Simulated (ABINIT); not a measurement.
Two runs on K2NaScF6 (Fm-3m).

```cif
data_structure
_symmetry_space_group_name_H-M 'P 1'
_symmetry_Int_Tables_number 1
_cell_length_a 5.9904
_cell_length_b 5.9904
_cell_length_c 5.9904
_cell_angle_alpha 60.000
_cell_angle_beta 60.000
_cell_angle_gamma 60.000
_cell_volume 152.00
loop_
_atom_site_label
_atom_site_type_symbol
_atom_site_fract_x
_atom_site_fract_y
_atom_site_fract_z
_atom_site_occupancy
K1 K 0.25000 0.25000 0.25000 1
K2 K 0.75000 0.75000 0.75000 1
Na3 Na 0.50000 0.50000 0.50000 1
Sc4 Sc 0.00000 0.00000 0.00000 1
F5 F 0.76580 0.23420 0.23420 1
F6 F 0.23420 0.76580 0.23420 1
F7 F 0.23420 0.76580 0.76580 1
F8 F 0.76580 0.23420 0.76580 1
F9 F 0.23420 0.23420 0.76580 1
F10 F 0.76580 0.76580 0.23420 1
```

The cell and positions come from the Crystallography Open Database and are kept as given unless a step says otherwise.

The first (ABINIT, G0W0 on LDA, norm-conserving files, 2×2×2 mesh, 225 bands, screening to 130.6 eV, Godby-Needs plasmon pole) moved the gap on the mesh from 6.65 eV to 10.41 eV.

Q: What gap does the second give (ABINIT, evGW on LDA, norm-conserving files, 2×2×2 mesh, 225 bands, screening to 130.6 eV, Godby-Needs plasmon pole, carried to self-consistency)?

11.80 eV, that is +1.39 eV from the first. Updating W too weakens the screening and widens the gap further.

The 2×2×2 mesh is coarse for this cell, which bears on the long-range parts of exchange and screening.

In the updated screening the q = 0 part is built from Kohn-Sham bands under a rigid shift, the other q from the quasiparticle levels.

Wall times in the study that this comes from, which may hold more runs than are used here (ABINIT, LDA, K2NaScF6, 10 atoms, cutoff 38 Ha), on shared hosts:

| run | k-mesh | bands | screening cutoff | frequencies | hardware | runs | wall time |
| --- | --- | --- | --- | --- | --- | --- | --- |
| SCF | 4×4×4 | – | – | – | 4 MPI ranks of Arm Neoverse V1 | 1 | 71 s |
| states at fixed density | 2×2×2 | 247 | – | – | 3 MPI ranks of Arm Neoverse V1 | 1 | 2.5 min |
| screening | 2×2×2 | 225 | 4.8 Ha | plasmon pole | 4 MPI ranks of Arm Neoverse V1 | 1 | 2 min |
| G0W0 self-energy | 2×2×2 | 225 | 4.8 Ha | plasmon pole | 4 MPI ranks of Arm Neoverse V1 | 1 | 23 s |
| screening, one cycle | 2×2×2 | 225 | 4.8 Ha | plasmon pole | 4 MPI ranks of Arm Neoverse V1 | 6 | 36 to 87 s each |
| evGW self-energy, one cycle | 2×2×2 | 225 | 4.8 Ha | plasmon pole | 4 MPI ranks of Arm Neoverse V1 | 3 | 4.1 min each |

Each time is that of one step. Some steps read the files of earlier runs, which need not all be listed here.

[Paths, hosts, dates, memory and timing lines, banners, echoed tables and standing remarks are left out of the program output.]

[Logs are printed without paths, hosts, clocks, repeated set-up lines and the standing remarks that a program may print on its own settings, such as how far it seeks lower states.]

[Runs of the session that timed out or met a known fault of the program may be left out.]

[Hosts, paths, dates, database ids (printed as entryN), source tags and the programs' standing remarks are cut or masked in the printed files.]

[G0W0 gaps are taken among the corrected bands and points alone; a level outside them can change the order at an edge.]

[Where the unnamed code stands beside ABINIT at settings called matched, ABINIT's density can come from a denser mesh and the files from another edition; pairs whose starting gaps differed by over 0.03 eV were left out, so agreement reads better than it is.]
